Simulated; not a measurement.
## V_O in LaOF (R-3m): charge-transition levels and formation energies

Aim: at which Fermi levels does V_O in LaOF (R-3m) change its charge? The model is a cell of 36 host atoms with 1 O taken out.

Main program and level: unnamed code; place-levels on PBEsol runs: charge-transition levels and formation energies with image-charge correction and potential alignment at the atomic sites.

## Step 1: Set-up

The cell holds 35 atoms: 12 La, 11 O and 12 F. Cell: a = 8.026 Å, b = 12.040 Å, c = 7.079 Å, α = 73.5°, β = 73.5°, γ = 60.0°. It derives from LaOF (space group R-3m). Nearest the centre at fractional (0.688, 0.459, 0.869): La25 at 2.38 Å, La26 at 2.40 Å, La20 at 2.40 Å, La8 at 2.40 Å, F11 at 2.88 Å, F34 at 2.88 Å, F28 at 2.88 Å, O27 at 2.90 Å.

Structure file:

```xyz
35
Lattice="-4.0132 6.9511 0.0000 -12.0397 0.0000 0.0000 -2.0066 1.1585 6.6894" Properties=species:S:1:pos:R:3 pbc="T T T"
La   -2.0066    1.1585    1.5069
La   -6.0198    3.4756    5.1824
O    -4.0132    2.3170    5.8152
O    -4.0132    2.3170    0.8742
F    -2.0066    1.1585    4.1009
F    -6.0198    3.4756    2.5885
La   -6.0198    1.1585    1.5069
La  -10.0331    3.4756    5.1824
O    -8.0265    2.3170    5.8152
O    -8.0265    2.3170    0.8742
F    -6.0198    1.1585    4.1009
F   -10.0331    3.4756    2.5885
La  -10.0331    1.1585    1.5069
La  -14.0463    3.4756    5.1824
O   -12.0397    2.3170    5.8152
O   -12.0397    2.3170    0.8742
F   -10.0331    1.1585    4.1009
F   -14.0463    3.4756    2.5885
La   -4.0132    4.6341    1.5069
La   -8.0265    6.9511    5.1824
O    -6.0198    5.7926    5.8152
O    -6.0198    5.7926    0.8742
F    -4.0132    4.6341    4.1009
F    -8.0265    6.9511    2.5885
La   -8.0265    4.6341    1.5069
La  -12.0397    6.9511    5.1824
O   -10.0331    5.7926    0.8742
F    -8.0265    4.6341    4.1009
F   -12.0397    6.9511    2.5885
La  -12.0397    4.6341    1.5069
La  -16.0529    6.9511    5.1824
O   -14.0463    5.7926    5.8152
O   -14.0463    5.7926    0.8742
F   -12.0397    4.6341    4.1009
F   -16.0529    6.9511    2.5885
```

Screening for the image-charge correction: ε∞ = (3.78, 3.78, 3.47), ε0 = (15.02, 15.02, 13.46), computed on the host (DFPT, PBEsol).

The cell's shortest repeat is 7.1 Å.

## Step 2: Charge states

Levels follow from differences of total energies between charge states, each relaxed by itself.

Each atom starts 0.08 Å or so off its site in a random direction. Forces are taken at the zone centre alone. The cell holds 1 electron more than the neutral one, with a uniform background that keeps it neutral on the whole. The electron count is odd, so at least one spin is unpaired; this run locks the moment at 1 μB.

One of the inputs; charge, spin and start change from state to state.

Input file qm1_M1.relax/input.yaml:

```yaml
crystal:
  lattice:
    - [-2.00661514, 3.47555938, 0.0]
    - [-4.01323029, 0.0, 0.0]
    - [-2.00661514, 1.15851979, 6.68937331]
  atoms:
    - { symbol: La, position: [0.25824221, 0.25824221, 0.22527337] }
    - { symbol: La, position: [0.74175779, 0.74175779, 0.77472663] }
    - { symbol: O, position: [0.3768944, 0.3768944, 0.86931681] }
    - { symbol: O, position: [0.6231056, 0.6231056, 0.13068319] }
    - { symbol: F, position: [0.12898527, 0.12898527, 0.6130442] }
    - { symbol: F, position: [0.87101473, 0.87101473, 0.3869558] }
  supercell: [2, 3, 1]
  defects: [{ vacancy: 26 }]
total_charge: -1
basis:
  ecutwfc: 420
  xc_grid: 2
hamiltonian:
  xc: pbesol
kpoints:
  mp_grid: { grid: [1, 1, 1] }
magnetization:
  spin_polarized: true
  initial_magnetization: 1
  spin_locking: { lock_magnetization: hard }
scf:
  occupations: { method: fixed }
  max_iter: 60
output:
  forces: true
  charged_corrections:
    epsilon: [3.78, 3.78, 3.47]
    static_epsilon: [15.02, 15.02, 13.46]
relax:
  f_tol: 0.02
  max_steps: 80
  random_displacement: { amplitude: 0.08, seed: 2207 }
checkpoint:
  write: "../qm1_M1.relax.run"
  compress: false
  write_wavefunctions: true
  write_every: 100000
```

The run is started by

```bash
> dft run input.yaml --threads 2 --pin off --max-ram 3768MiB --backend cpu --events-out ev --progress --plain --runs-dir out
```

Defect states can disperse in a cell of this size, so the energy is taken again at a 2×2×2 shifted mesh, on the relaxed structure.

The run of this state that the levels use, under PBEsol:

Input file qm1_M1.point/input.yaml:

```yaml
crystal:
  checkpoint: "../qm1_M1.relax.run"
  host: checkpoint
total_charge: -1
basis:
  ecutwfc: 420
  xc_grid: 2
hamiltonian:
  xc: pbesol
kpoints:
  mp_grid: { grid: [2, 2, 2], shift: [0.5, 0.5, 0.5] }
magnetization:
  spin_polarized: true
  initial_magnetization: 1
  spin_locking: { lock_magnetization: hard }
scf:
  occupations: { method: fermi_dirac, width: 0.01 }
  max_iter: 60
output:
  forces: true
  eigenvalues: true
  charged_corrections:
    epsilon: [3.78, 3.78, 3.47]
    static_epsilon: [15.02, 15.02, 13.46]
    defect_position: [0.688649, 0.459099, 0.868105]
  eigenstates: { localisation: true }
  populations: true
  efg: {}
checkpoint:
  read: "../qm1_M1.relax.run"
  write: "../qm1_M1.point.run"
  compress: false
  write_wavefunctions: false
  write_every: 100000
```

Relaxations under PBEsol at the zone centre alone; times on 2 threads of Arm Neoverse V2, shared host:

| charge | moment (μB) | occupations | outcome | steps | largest displacement against the far atoms (Å) | time |
| --- | --- | --- | --- | --- | --- | --- |
| −1 | 1 | fixed | converged | 9 | 0.08 | 1.9 min |
| 0 | 0 | fixed | converged | 6 | 0.09 | 25 s |
| +1 | 1 | fixed | converged | 7 | 0.15 | 67 s |
| +2 | 0 | fixed | converged | 8 | 0.31 | 32 s |

Single points under PBEsol at a 2×2×2 shifted mesh; times on 2 threads of Arm Neoverse V2, shared host:

| charge | moment (μB) | occupations | outcome | time |
| --- | --- | --- | --- | --- |
| −1 | 1 | fermi-dirac | converged | 2.9 min |
| 0 | 0 | fermi-dirac | converged | 65 s |
| +1 | 1 | fermi-dirac | converged | 2 min |
| +2 | 0 | fermi-dirac | converged | 58 s |

Distances (Å) from the ideal centre to the nearest atoms after relaxation with PBEsol:

| charge | moment (μB) | 1. | 2. | 3. | 4. | 5. | 6. |
| --- | --- | --- | --- | --- | --- | --- | --- |
| −1 | 1 | La 2.40 | La 2.41 | La 2.43 | La 2.46 | F 2.85 | F 2.85 |
| 0 | 0 | La 2.45 | La 2.46 | La 2.46 | La 2.46 | F 2.83 | F 2.84 |
| +1 | 1 | La 2.50 | La 2.50 | La 2.51 | La 2.52 | F 2.76 | F 2.77 |
| +2 | 0 | La 2.57 | F 2.58 | F 2.58 | La 2.58 | La 2.61 | F 2.65 |

## Step 3: place-levels, PBEsol

A charged cell interacts with its images and the background, and its potential has another zero than the host's. place-levels removes the first by a point-charge model, screened by the static dielectric constant since the ions have relaxed around the charge, and the second by comparing potentials at atoms far from the defect.

The host is a run of the defect-free crystal in the same cutoffs, grids and k-points, so that basis and sampling errors cancel in part in the differences. The host is run in a cell of 6 atoms on a matching mesh. Its band edges are searched through the zone by a band path, so the gap is smaller than, or equal to, that on the mesh. Chemical potentials are energies per atom of O (O2 molecule), run with the same functional and cutoff.

Input file levels.point.yaml:

```yaml
host:
  run: host.point.run
states: [qm1_M1.point.run, q0.point.run, qp1_M1.point.run, qp2.point.run]
geometry_from:
  qm1_M1.point.run: qm1_M1.relax.run
  q0.point.run: q0.relax.run
  qp1_M1.point.run: qp1_M1.relax.run
  qp2.point.run: qp2.relax.run
  host.point.run: host.relax.run
chemical_potentials:
  O:
    energy: -558.282649
    dataset: "<sha256 of the dataset>"
```

The run is started by

```bash
> dft place-levels levels.point.yaml -- --threads 2 --pin off --max-ram 3768MiB
```

Numbers of over 12 decimals in the logs are rounded to 6 here.

What it wrote:

```text
[... repeated set-up lines and file paths are left out, and long positions are rounded to six places ...]
(+2/+1) 2.748 eV above the valence edge, 1.464 eV under the conduction edge
(+1/0) 3.685 eV above the valence edge, 0.527 eV under the conduction edge
(0/-1) 4.149 eV above the valence edge, 0.063 eV under the conduction edge
formation energy of charge +2: +0.518 eV with the Fermi level at the valence edge
formation energy of charge +1: +3.267 eV with the Fermi level at the valence edge
formation energy of charge 0: +6.951 eV with the Fermi level at the valence edge
formation energy of charge -1: +11.100 eV with the Fermi level at the valence edge
  edges by pbesol, gap 4.212 eV; the host is sampled to repeats of 18.15 Å
  the defect's cells are sampled to repeats of 18.15 Å, like sampling
  charge +2: -89804.4395 eV with its correction of +0.179 eV, at epsilon [15.02, 15.02, 13.46], aligned at sites: -0.2423 eV, mean over 25 atomic sites at or beyond 3.54 Å from the host's site at [0.6896, 0.4578, 0.8697] by the defect at [0.6886, 0.4591, [...]
  charge +1: -89793.2197 eV with its correction of -0.041 eV, at epsilon [15.02, 15.02, 13.46], aligned at sites: -0.2075 eV, mean over 25 atomic sites at or beyond 3.54 Å from the host's site at [0.6896, 0.4578, 0.8697] by the defect at [0.6886, 0.4591, [...]
  charge 0: +0.000 eV for its dipole among its images, +0.014 omitted
  charge -1: -89768.4433 eV with its correction of +0.299 eV, at epsilon [15.02, 15.02, 13.46], aligned at sites: -0.1332 eV, mean over 25 atomic sites at or beyond 3.54 Å from the host's site at [0.6896, 0.4578, 0.8697] by the defect at [0.6886, 0.4591, [...]
  of states[3] (qp2.point.run): how wide its charge is, is not read beside other atoms or cores, and a band state would take no correction. [...]
  of states[2] (qp1_M1.point.run): how wide its charge is, is not read beside other atoms or cores, and a band state would take no correction. [...]
  of states[1] (q0.point.run): its displacements don't fall off away from the defect: farther atoms stand 0.035 Å off the host's places. [...]
  of states[0] (qm1_M1.point.run): how wide its charge is, is not read beside other atoms or cores, and a band state would take no correction. [...]
```

The job ended after 0.2 s (2 threads of Arm Neoverse V2, shared host).

Levels between the charges placed, in eV above the valence top:

|  | gap (eV) | (+2/+1) | (+1/0) | (0/−1) |
| --- | --- | --- | --- | --- |
| PBEsol | 4.21 | 2.75 | 3.68 | 4.15 |

Corrections by state:

| charge | moment (μB) | image terms and alignment (eV) | band filling (eV) | ε used | over the lowest of its charge, as the program ranks them, band filling apart (eV) |
| --- | --- | --- | --- | --- | --- |
| +2 | 0.0 | 0.179 | - | principal values (13.46, 15.02, 15.02) | 0.000 |
| +1 | 1.0 | -0.041 | - | principal values (13.46, 15.02, 15.02) | 0.000 |
| 0 | 0.0 | 0.000 | - | - | 0.000 |
| −1 | 1.0 | 0.299 | - | principal values (13.46, 15.02, 15.02) | 0.000 |

From the program's caveats on the states, each cut to its opening words:

- charge +2, +1 (1 μB), −1 (1 μB): how wide its charge is, is not read beside other atoms or cores, and a band state would take no correction
- charge +2: its displacements don't fall off away from the defect: farther atoms stand 0.05 Å off the host's places
- charge +1 (1 μB): its displacements don't fall off away from the defect: farther atoms stand 0.026 Å off the host's places
- charge 0: its displacements don't fall off away from the defect: farther atoms stand 0.035 Å off the host's places
- charge −1 (1 μB): its alignment with the host at atomic sites is doubtful: the mean over the far sites moves by -0.0521 eV from their farther parts to their nearer, more than [...]
- charge −1 (1 μB): the host's ions (past the first shell or, of a walk that freed a part, those that it held) aren't shown at rest: they stand up to 0.080 Å off their sites, 0.40 [...]
- charge −1 (1 μB): its displacements don't fall off away from the defect: farther atoms stand 0.033 Å off the host's places

Chemical potentials of the elements' reference phases, run alike. Formation energies (elemental references), with the Fermi level at the valence top and at the conduction bottom (gap 4.21 eV):

| charge | at valence top (eV) | at conduction bottom (eV) | correction included (eV) |
| --- | --- | --- | --- |
| +2 | 0.52 | 8.94 | 0.18 |
| +1 | 3.27 | 7.48 | -0.04 |
| 0 | 6.95 | 6.95 | 0.00 |
| −1 | 11.10 | 6.89 | 0.30 |

(Fermi level (eV), lowest formation energy (eV)): (0.00, 0.52), (0.38, 1.28), (0.77, 2.05), (1.15, 2.81), (1.53, 3.58), (1.91, 4.34), (2.30, 5.12), (2.68, 5.88), (3.06, 6.33), (3.45, 6.71), (3.83, 6.95), (4.21, 6.89)

The lowest state changes at 2.75 eV (+2/+1), 3.68 eV (+1/0) and 4.15 eV (0/−1) above the valence top.

## Step 4: Effect of the sampling

The relaxations' own energies give the levels at their sampling, for comparison.

Input file levels.relax_mesh.yaml:

```yaml
host:
  run: host.relax.run
states: [qm1_M1.relax.run, q0.relax.run, qp1_M1.relax.run, qp2.relax.run]
chemical_potentials:
  O:
    energy: -558.282649
    dataset: "<sha256 of the dataset>"
```

The run is started by

```bash
> dft place-levels levels.relax_mesh.yaml -- --threads 2 --pin off --max-ram 3768MiB
```

What it wrote:

```text
(+2/+1) 2.597 eV above the valence edge, 1.596 eV under the conduction edge
(+1/0) 3.399 eV above the valence edge, 0.793 eV under the conduction edge
(0/-1) 4.128 eV above the valence edge, 0.064 eV under the conduction edge
formation energy of charge +2: +0.479 eV with the Fermi level at the valence edge
formation energy of charge +1: +3.075 eV with the Fermi level at the valence edge
formation energy of charge 0: +6.474 eV with the Fermi level at the valence edge
formation energy of charge -1: +10.602 eV with the Fermi level at the valence edge
  edges by pbesol, gap 4.192 eV; the host is sampled to repeats of 7.08 Å
[... the lines on each state left out ...]
```

Run time: 0.1 s. Hardware: 2 threads.

Levels between neighbouring charges, in eV above the valence top:

|  | gap (eV) | (+2/+1) | (+1/0) | (0/−1) |
| --- | --- | --- | --- | --- |
| the zone centre alone | 4.19 | 2.60 | 3.40 | 4.13 |
| a 2×2×2 shifted mesh | 4.21 | 2.75 | 3.68 | 4.15 |

Going from the zone centre alone to a 2×2×2 shifted mesh moves the levels that carry no band-filling term by up to 0.29 eV and formation energies against the elements by up to 0.50 eV.

## Step 5: What a wrong or other choice does

In this try the input is made faulty on purpose, to show what that does.

A choice is tested by changing it alone.

levels.try0.yaml is levels.point.yaml with these lines changed:

```diff
+epsilon: 1.0001
+static_epsilon: 1.0001
```

The run is started by

```bash
> dft place-levels levels.try0.yaml -- --threads 2 --pin off --max-ram 3768MiB
```

What it wrote:

```text
(+2/+1) 0.708 eV beneath the valence edge (-1.535 eV without the band-filling correction), in the valence band
(+1/0) 2.253 eV above the valence edge, 1.959 eV under the conduction edge
(0/-1) 4.438 eV above the valence edge (+5.585 eV without the band-filling correction), in the conduction band
formation energy of charge +2: +5.406 eV with the Fermi level at the valence edge
formation energy of charge +1: +4.698 eV with the Fermi level at the valence edge
formation energy of charge 0: +6.951 eV with the Fermi level at the valence edge
formation energy of charge -1: +11.390 eV with the Fermi level at the valence edge
  edges by pbesol, gap 4.212 eV; the host is sampled to repeats of 18.15 Å
[... the lines on each state left out ...]
```

Wall time 0.22 s (2 threads of Arm Neoverse V2, shared host).

The change: no screening of the image charge.

Levels in eV above the valence top; the changed ones are not the defect's:

|  | gap (eV) | (+2/+1) | (+1/0) | (0/−1) |
| --- | --- | --- | --- | --- |
| changed | 4.21 | -0.71 | 2.25 | 4.44 |
| as set up | 4.21 | 2.75 | 3.68 | 4.15 |

The largest shift is 3.46 eV, band-filling terms included.

## Step 6: What came out

- gap of the host: 4.21 eV (PBEsol)
- level (plus 2/plus 1): 2.75 eV above the valence top
- level (plus 1/0): 3.68 eV above the valence top
- level (0/minus 1): 4.15 eV above the valence top
- lowest of the charges placed, just above the valence top (0.02 eV): +2
- lowest of the charges placed, just below the conduction bottom (0.02 eV): −1
- lowest formation energy at mid-gap of the charges run, elemental references: 4.73 eV

**Reading.** Of the charges placed (−1, 0, +1 and +2), the lowest changes at 2.75 eV (+2/+1), 3.68 eV (+1/0) and 4.15 eV (0/−1) above the valence top, in a gap of 4.21 eV. (0/−1) lies nearer to a band edge than the share of the finite-size correction in it (0.30 eV), and that correction holds for a localised charge alone. (0/−1) lies 0.06 eV from a band edge, less than the doubt on such levels. Charges above +2 and below −1 were not placed, so these runs say nothing of levels that involve them. States placed: +2 at 0 μB; +1 at 1 μB; 0 at 0 μB; −1 at 1 μB. Other spin states or structures, where not listed, weren't placed. Going from the zone centre alone to a 2×2×2 shifted mesh moves the levels that carry no band-filling term by up to 0.29 eV and formation energies against the elements by up to 0.50 eV. Charge 0 ran without spin polarisation alone, with filled and empty levels under 1 eV apart; a triplet, if lower, would move its levels. The program doubts the alignment of potentials for at least one state, a sign that the cell is small. What this leaves open: the images are only 7.1 Å apart; PBEsol makes the gap too small and tends to spread out bound carriers; where a gas molecule sets a chemical potential or the host's formation energy, its binding is uncorrected; spin–orbit coupling, which can matter with heavy atoms, is left out; force components of up to 0.28 eV/Å remain in a run at the final settings.

[Logs are printed without paths, hosts, clocks, repeated set-up lines and the standing remarks that a program may print on its own settings, such as how far it seeks lower states.]

[Hosts, paths, dates, database ids (printed as entryN), source tags and the programs' standing remarks are cut or masked in the printed files.]

[Where a table of states has a column of steps, it counts the stored structures, which are thinned; the runs took as many ionic steps or more.]

[A defect's name tells the site on which it was built; relaxed atoms can leave that site.]

[For some hosts the program warned that the k-mesh of the response run may be too coarse for force constants and the static dielectric constant; such warnings are not shown here.]
